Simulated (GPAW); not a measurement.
**Energy-loss spectra of BP at finite momentum**

Wanted: the plasmon energy of BP and how it moves with q.

Calculated with GPAW 26.7.0; DFT, LDA, plane-wave PAW (GPAW data sets), scalar-relativistic, RPA, finite momentum transfer.

## (1) Set-up

The structure is cubic, space group F-43m (No. 216). Conventional cell: a = 4.538 Å, b = 4.538 Å, c = 4.538 Å, α = 90.00°, β = 90.00°, γ = 90.00°. Nearest to P lie 4 B at 1.97 Å. Nearest to B lie 4 P at 1.97 Å. Farther neighbours are not listed.

As a file:

```
P B
1.0
     0.00000    2.26900    2.26900
     2.26900    0.00000    2.26900
     2.26900    2.26900    0.00000
P B
1 1
Direct
  0.75000 0.75000 0.75000
  0.00000 0.00000 0.00000
```

## (2) Ground state

The self-consistent density comes first; it also tells whether there is a gap, which decides the occupations and the need for a Drude term.

This step: DFT, LDA, plane-wave PAW (GPAW data sets), scalar-relativistic, ground state (GPAW 26.7.0).

Input file gs.py:

```python
from ase import Atoms
from ase.dft.bandgap import bandgap
from gpaw import GPAW, PW, FermiDirac

atoms = Atoms(['P', 'B'],
              cell=[[0.000000000000, 2.269000000000, 2.269000000000],
                    [2.269000000000, 0.000000000000, 2.269000000000],
                    [2.269000000000, 2.269000000000, 0.000000000000]],
              scaled_positions=[[0.750000000000, 0.750000000000, 0.750000000000],
                                [0.000000000000, 0.000000000000, 0.000000000000]],
              pbc=[True, True, True])
atoms.calc = GPAW(mode=PW(450), xc='LDA', kpts={'size': (8, 8, 8), 'gamma': True},
                  occupations=FermiDirac(0.05), maxiter=150, txt='gs.txt')
print('energy (eV)', atoms.get_potential_energy())
print('Fermi level (eV)', atoms.calc.get_fermi_level())
print('valence electrons', atoms.calc.get_number_of_electrons())
print('gap (eV)', bandgap(atoms.calc, output=None)[0])
print('direct gap (eV)', bandgap(atoms.calc, direct=True, output=None)[0])
atoms.calc.write('gs.gpw')
```

Started as:

```bash
$ OMP_NUM_THREADS=1 python gs.py
```

Numbers of over 12 decimals in the logs are rounded to 6 here.

Log:

```text
__  _  _
 | _ |_)|_||  |
 |__||  | ||/\| - 26.7.0

Versions:
  Python: 3.12.14
  ASE:    3.29.0
  Numpy:  2.5.5
  Scipy:  1.18.1
  Libxc:  7.0.0

Input parameters:
  mode=PW(ecut=450.000000),
  kpts=MonkhorstPack(size=(8, 8, 8), gamma=True),
  maxiter=150,
  occupations=Occupations(name='fermi-dirac', width=0.05, fixmagmom=False),
  xc=XC(name='LDA')

Diagonalizing LCAO Hamiltonian
Converting LCAO to pw mode

[...]
|          6 |        11.382 |     0.000 |
|          7 |        15.382 |     0.000 |

Gap: 1.219 eV
Transition (v -> c):
  (s=0, k=0, n=3, [0.00, 0.00, 0.00]) -> (s=0, k=12, n=4, [0.38, 0.38, 0.00])
Direct/indirect transitions are different
Direct gap: 3.379 eV
Transition at: (s=0, k=0, n=3, [0.00, 0.00, 0.00])

--- standard output ---
energy (eV) -14.344987
Fermi level (eV) 8.592555
valence electrons 8.0
gap (eV) 1.218917
direct gap (eV) 3.378967
[key lines of the parts left out:]
Converged in 8 steps
Free energy:     -14.344987
dipole moment: (-3.348544, -3.348544, -3.348544)  # |e|*Ang
```

Elapsed: 3.2 s, on 1 thread of Arm Neoverse V1, shared host; peak memory 0.12 GiB.

Numbers from this step:

* energy: -14.34 eV
* Fermi energy: 8.593 eV
* gap on the k-mesh: 1.219 eV
* direct gap on the mesh: 3.379 eV
* electrons: 8

There is a gap, 1.22 eV on this mesh (points off the mesh can give less).

## (3) Bands for the response

At the fixed density, many empty bands are solved on the mesh of the response, since the spectrum sums over them.

This step: DFT, LDA, plane-wave PAW (GPAW data sets), scalar-relativistic, bands at fixed density (GPAW 26.7.0).

Input file nscf.py:

```python
from ase.dft.bandgap import bandgap
from gpaw import GPAW, FermiDirac

calc = GPAW('gs.gpw').fixed_density(kpts={'size': (16, 16, 16), 'gamma': True}, nbands=25, convergence={'bands': 19},
                                    occupations=FermiDirac(0.001), txt='nscf.txt')
print('gap (eV)', bandgap(calc, output=None)[0])
print('direct gap (eV)', bandgap(calc, direct=True, output=None)[0])
print('top band over the Fermi level (eV)', min(calc.get_eigenvalues(kpt=k)[18] for k in range(len(calc.get_ibz_k_points()))) - calc.get_fermi_level())
calc.write('full.gpw', mode='all')
```

Started as:

```bash
$ OMP_NUM_THREADS=1 python nscf.py
```

Log:

```text
Diagonalizing LCAO Hamiltonian
Converting LCAO to pw mode
convergence criteria:
- Maximum integral of absolute [eigenst]ate change: 4e-08 eV^2 / valence electron
maximum number of iterations: 150

SCF iterations
|iter     |      energy | eigst |  dens |
|iter:   1||             | +3.10 |       |
|iter:   2||             | +1.34 |       |
|iter:   3||             | -0.96 |       |
|iter:   4||             | -2.62 |       |
|iter:   5||             | -4.51 |       |
|iter:   6||             | -6.04 |       |
|iter:   7||             | -7.31 |       |
|iter:   8||             | -8.28c|       |
SCF steps: 8
  __  _  _
 | _ |_)|_||  |
 |__||  | ||/\| - 26.7.0

Versions:
  Python: 3.12.14
  ASE:    3.29.0
  Numpy:  2.5.5
  Scipy:  1.18.1
  Libxc:  7.0.0

Input parameters:
  mode=PW(ecut=450.000000),
  convergence={'bands': 19},
  gpts=array([16, 16, 16]),
  kpts=MonkhorstPack(size=(16, 16, 16), gamma=True),
  maxiter=150,
  nbands=25,
  occupations=Occupations(name='fermi-dirac', width=0.001, fixmagmom=False),
  parallel={},
  xc=XC(name='LDA')

--- standard output ---
gap (eV) 1.199708
direct gap (eV) 3.378967
top band over the Fermi level (eV) 28.675405
```

Elapsed: 24 s, on 1 thread; peak memory 0.17 GiB.

Read-outs, printed or worked out from the files:

```
gap on the k-mesh : 1.200 eV
```

## (4) Loss at finite momentum

The inverse dielectric function at finite momentum is what electrons and inelastic X-rays measure.

This step: DFT, LDA, plane-wave PAW (GPAW data sets), scalar-relativistic, RPA, finite momentum transfer (GPAW 26.7.0).

Input file eels.py:

```python
import numpy as np
from gpaw.response.df import DielectricFunction

df = DielectricFunction('full.gpw', frequencies={'type': 'nonlinear', 'domega0': 0.03, 'omega2': 8},
                        ecut=30,
                        eta=0.1,
                        nbands=19,
                        txt='df.txt')
for i, q_c in enumerate([[0.0625000000, 0.0000000000, 0.0000000000], [0.1875000000, 0.0000000000, 0.0000000000], [0.3125000000, 0.0000000000, 0.0000000000], [0.5000000000, 0.0000000000, 0.0000000000], [0.7500000000, 0.0000000000, 0.0000000000], [1.0000000000, 0.0000000000, 0.0000000000]]):
    df.get_eels_spectrum(xc='RPA', q_c=np.array(q_c), filename=f'eels_{i}.csv')
```

Started as:

```bash
$ OMP_NUM_THREADS=1 python eels.py
```

Log:

```text
Using integrator: PointIntegrator
NonLinearFrequencyDescriptor(from 0.000 to 52.232 eV, 471 points)
Nonperiodic BCs:  [False False False]
Using integrator: PointIntegrator
NonLinearFrequencyDescriptor(from 0.000 to 52.232 eV, 471 points)
Nonperiodic BCs:  [False False False]

Calculating chi0 body with:
    Ground state adapter containing:
    Number of spins: 1
    Number of kpoints: 4096
    Number of irreducible kpoints: 145
    Number of completely occupied states: 4
    Number of partially occupied states: 4

    Linear response parametrization:
    q_c: [0.0625, 0.0, 0.0]
    Number of frequency points: 471
    Planewave cutoff: 30.0
    Number of bands: 19
    Number of planewaves: 12
    Broadening (eta): 0.1

Integrating chi0 body.

Symmetries of q_c:
    Direct symmetries (Uq -> q): 6
    Indirect symmetries (TUq -> q): 0
In total 6 allowed symmetries.

816 groups of equivalent kpoints. 80.078125% reduction.

Integral kind: spectral function
```

Elapsed: 29 s, on 1 thread; peak memory 0.2 GiB.

Numbers from this step:

| Property | Result |
| --- | --- |
| centre of weight of the strongest loss peak in the window | 23.21 eV |

The loss function −Im 1/ε(q,E) has structure finer than the step of the table below, so its rows give means over 2 eV, whole bins alone (the curve runs from 0 to 28.5 eV). Peaks (eV: height): q = 0.15 Å⁻¹ 23.7: 5.52; q = 0.45 Å⁻¹ 23.2: 6.04; q = 0.75 Å⁻¹ 23.7: 4.86; q = 1.20 Å⁻¹ 25.0: 2.32; q = 1.80 Å⁻¹ 27.6: 0.968.

The momentum lies along (-0.58, 0.58, 0.58); shown as far as the bands summed reach, 29 eV. Table of loss function −Im 1/ε(q,E) by energy loss; means over each step:

```
energy loss (eV)  q = 0.15 Å⁻¹  q = 0.45 Å⁻¹  q = 0.75 Å⁻¹  q = 1.20 Å⁻¹  q = 1.80 Å⁻¹
               2       0.00139       0.00192       0.00173        9.7e-4        7.3e-4
               4        0.0157        0.0151        0.0125        0.0115       0.00710
               6        0.0378        0.0313        0.0331        0.0342        0.0339
               8        0.0871        0.0648        0.0503        0.0516        0.0685
              10         0.139         0.123        0.0985        0.0937         0.119
              12         0.224         0.218         0.189         0.149         0.157
              14         0.359         0.313         0.306         0.221         0.195
              16         0.583         0.497         0.446         0.399         0.264
              18          1.21         0.892         0.646         0.484         0.414
              20          2.33          1.74          1.07         0.693         0.508
              22          3.27          3.41          2.29          1.20         0.559
              24          3.90          4.06          4.02          2.02         0.628
              26         0.970          1.25          1.98          2.06         0.749
```

## (5) Summary of results

| Property | Result |
| --- | --- |
| centre of weight of the strongest loss peak in the window (loss at finite momentum, q = 0.15 per Å) | 23.2 eV |

At q = 0.15 Å⁻¹ the loss function has distinct maxima near 19.9 eV, 21.8 eV and 23.7 eV. Loss at finite momentum: the centre of weight of the main loss peak, taken over the points above half height, moves from 23.2 eV at q = 0.15 Å⁻¹ to 23.7 eV at 0.75 Å⁻¹. Heights and fine structure depend on the k-mesh and the broadening typed. The window ends at 29 eV, and stronger loss can lie above it. Excitons are missing, and the LDA gap sets the onset of loss too low as a rule.

[Machine, clock and banner lines and Python warnings are left out of the logs.]

[Logs are printed without paths, hosts, clocks, repeated set-up lines and the standing remarks that a program may print on its own settings, such as how far it seeks lower states.]

[Hosts, paths, dates, database ids (printed as entryN), source tags and the programs' standing remarks are cut or masked in the printed files.]
